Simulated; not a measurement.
# GdSe: exchange against strain, a fit and a prediction

One exchange coupling of GdSe was computed for several values of isotropic strain. Fit a simple law to all rows but one, and predict the row left out.

Program: an electronic-structure code. Level of theory: PBEsol with U = 6 eV on Gd f; plane-wave spin-polarised DFT, collinear, default PAW files, exchange couplings from one run's states. Results are calculated unless marked as measured.

## 1. The starting structure

Symmetry: Fm-3m, No. 225, cubic system. The conventional cell has a = 5.771 Å, b = 5.771 Å, c = 5.771 Å, α = 90.00°, β = 90.00°, γ = 90.00°. Nearest to Gd lie 6 Se at 2.89 Å. Se has 6 Gd at 2.89 Å nearest. Farther neighbours and most contacts between anions are not listed.

## 2. The reference run

Input file input.yaml:

```yaml
crystal:
  lattice:
    - [0.0, 2.8855, 2.8855]
    - [2.8855, 0.0, 2.8855]
    - [5.771, 5.771, 0.0]
  atoms:
    - { symbol: Gd, position: [0.0, 0.0, 0.0], spin: 7.1 }
    - { symbol: Gd, position: [0.0, 0.0, 0.5], spin: -7.1 }
    - { symbol: Se, position: [0.5, 0.5, 0.25] }
    - { symbol: Se, position: [0.5, 0.5, 0.75] }
magnetization:
  spin_polarized: true
kpoints:
  mp_grid: { grid: [8, 8, 4] }
  band_path:
    path:
      - [0.0, 0.0, 0.0]
      - [0.0, 0.0, -0.5]
      - [0.3125, 0.625, 0.125]
      - [0.3125, 0.6875, 0.5]
      - [0.5, 0.5, 0.5]
      - [0.0, 0.0, 0.0]
      - [0.34375, 0.6875, 0.6875]
    npoints: 11
hamiltonian:
  xc: pbesol
  hubbard:
    sites: [{ species: Gd, l: f, u_eff: 6.0 }]
    projectors: ortho-atomic
scf:
  occupations: { method: fermi_dirac, width: 0.05 }
  lower_state_search: "off"
output:
  write_bands: true
  eigenstates:
    nscf_kmesh: { grid: [8, 8, 4] }
    top_band: c102
    exchange_couplings: { magnetic: [{ species: Gd }] }
checkpoint:
  read: ground.run
```

On the command line:

```
dft run input.yaml --threads 4 --pin off --max-ram 8192MiB --backend cpu --events-out ev --progress --plain --runs-dir out
```

Numbers of over 12 decimals in the logs are rounded to 6 here.

Output:

```text
[...]
k-point 1 ↑: bands = [... 30 lower, 10.5965, 11.0548, 11.0548, 14.2360, 14.3923, 14.3923, 15.4069, 15.6928, ... 12 higher]
  k-point 2 ↑: bands = [... 30 lower, 10.1323, 10.3877, 10.3877, 14.3028, 14.8001, 14.8001, 14.9618, 15.6448, ... 12 higher]
  k-point 34 ↓: bands = [... 30 lower, 9.7028, 9.7268, 9.7313, 15.0321, 15.4236, 15.4424, 15.6091, 16.4539, ... 12 higher]
Occupation matrices written to <dir>
[key lines of the parts left out:]
SCF converged after 2 iterations
Magnetization: -0.0000 μB (34.0000 up, 34.0000 down)
Free energy (F): -29311.404162 eV
Fermi energy:    14.336214 eV
```

The job ended after 4 min (4 threads of Arm Neoverse V2, shared host; peak memory 3 GiB; 16 min of CPU time).

The state is antiferromagnetic, the couplings are taken by the formula for constrained moments, and E = −Σ J_ij e_i·e_j over ordered pairs of unit vectors. The series follows the Gd–Gd pairs at 5.77 Å that are the strongest in this run. The other runs scale the cell and the atoms with it by 1 + ε, without relaxing, and converge the same order anew.

## 3. The series

| strain ε (%) | J (meV) | mean-field temperature (K) | largest moment (μB) | cheapest rotation on the mesh | gap |
| --- | --- | --- | --- | --- | --- |
| -4 | -1.731 | 114 | 7.06 | negative | none |
| -2 | ? | ? | ? | ? | ? |
| 0 | -1.574 | 112 | 7.11 | negative | none |
| +2 | -1.549 | 113 | 7.14 | negative | none |
| +4 | -1.527 | 114 | 7.17 | negative | none |

Not in the table, since the run failed, left the order or spin state, lacked empty bands or strained the cell another way: uniaxial strain -3 % (along the conventional c) (J = -1.62 meV, largest moment 7.08 μB) and uniaxial strain +3 % (along the conventional c) (J = -1.58 meV, largest moment 7.12 μB). The cheapest rotation is the lowest energy of a small turn of the moments; a negative one marks a state that is not the lowest by its couplings. Wanted: J at strain ε = -2 %.

## 4. The fit

J is a net of several terms, and no law is assured; as a first guess try a power of the distance, |J| ∝ d^(−n), a straight line of ln|J| against ln(1 + ε): ln|J| = a + b ln(1 + ε), with n = −b.

| x = ln(1 + ε) | y = ln\|J\| | x − x̄ | y − ȳ | fit |
| --- | --- | --- | --- | --- |
| -0.04082 | 0.5487 | -0.0454 | 0.0829 | 0.5382 |
| 0 | 0.4536 | -0.00455 | -0.0122 | 0.4731 |
| 0.01980 | 0.4376 | 0.0153 | -0.0282 | 0.4415 |
| 0.03922 | 0.4233 | 0.0347 | -0.0425 | 0.4105 |

With x̄ = 0.004550 and ȳ = 0.4658, least squares gives b = Σ(x − x̄)(y − ȳ)/Σ(x − x̄)² = -1.596 and a = ȳ − b x̄ = 0.4731. At x = -0.02020 the line gives y = 0.5053, so J = -1.66 meV.

## 5. What came out

| Item | Value |
| --- | --- |
| J predicted by the fit | -1.66 meV |
| J of the withheld run | -1.63 meV |
| mean-field temperature of the withheld run | 113 K |
| largest moment of the withheld run | 7.09 μB |
| its cheapest rotation and gap | negative, none |

The fit predicts -1.66 meV, and the withheld run gave -1.63 meV: a miss of 1.6 %. The line holds the rows used within 2 % of J. The mean exponent is n = 1.6; between neighbouring rows it runs from 0.74 to 2.3. In 5 of the 5 runs the program gave no Tyablikov temperature (state not lowest). In every row the state is not the lowest by its own couplings, so another order may lie lower. Where the cheapest rotation is negative the state is not the lowest by its own couplings, or nearly so, and the mean-field temperature can be that of another order; the fit is made on J alone.

Caveats: Computed site moments are counted inside spheres whose size follows the cell. Atoms were strained with the cell and not relaxed. Couplings of f moments are uncertain: rigid ones can be several times the constrained ones, and both can miss. Temperatures are mean-field values for classical spins, which lie above the model's own transition. Against total energies, these couplings put the other orders at 15 meV («ferro +», self-consistent 17) and 20 meV («antiferro q=(0,1/2,1/2) +−», self-consistent 21) a magnetic atom above «antiferro q=(0,0,1/2) +−» (free energies at a smearing of 0.05 eV; pairs out to 10.8 Å, the last 1 Å of which moves the sums by up to 1.4 meV; q in fractions of the reciprocal vectors of the smallest cell). The cell is a database entry; whether it is the phase that this substance takes at low temperature was not checked, so the results belong to this structure alone. Left out of this account: 1 Monte Carlo run that failed a check (kept pairs that miss the full mean field or do not join the spins in all directions, a cold end out of equilibrium, or a doubtful anisotropy). The program's own search for lower states was off in the run that this rests on. The 4f shell is half filled, so it carries no orbital moment to first order.

[Logs and program files are shortened in this print: banners, set-up blocks, solver, clock and traceback lines can be left out without a mark of their own.]

[Logs are printed without paths, hosts, clocks, repeated set-up lines and the standing remarks that a program may print on its own settings, such as how far it seeks lower states.]

[Hosts, paths, dates, database ids (printed as entryN), source tags and the programs' standing remarks are cut or masked in the printed files.]

[Where a cell is said to come from a database of computed structures, the database is the Materials Project.]
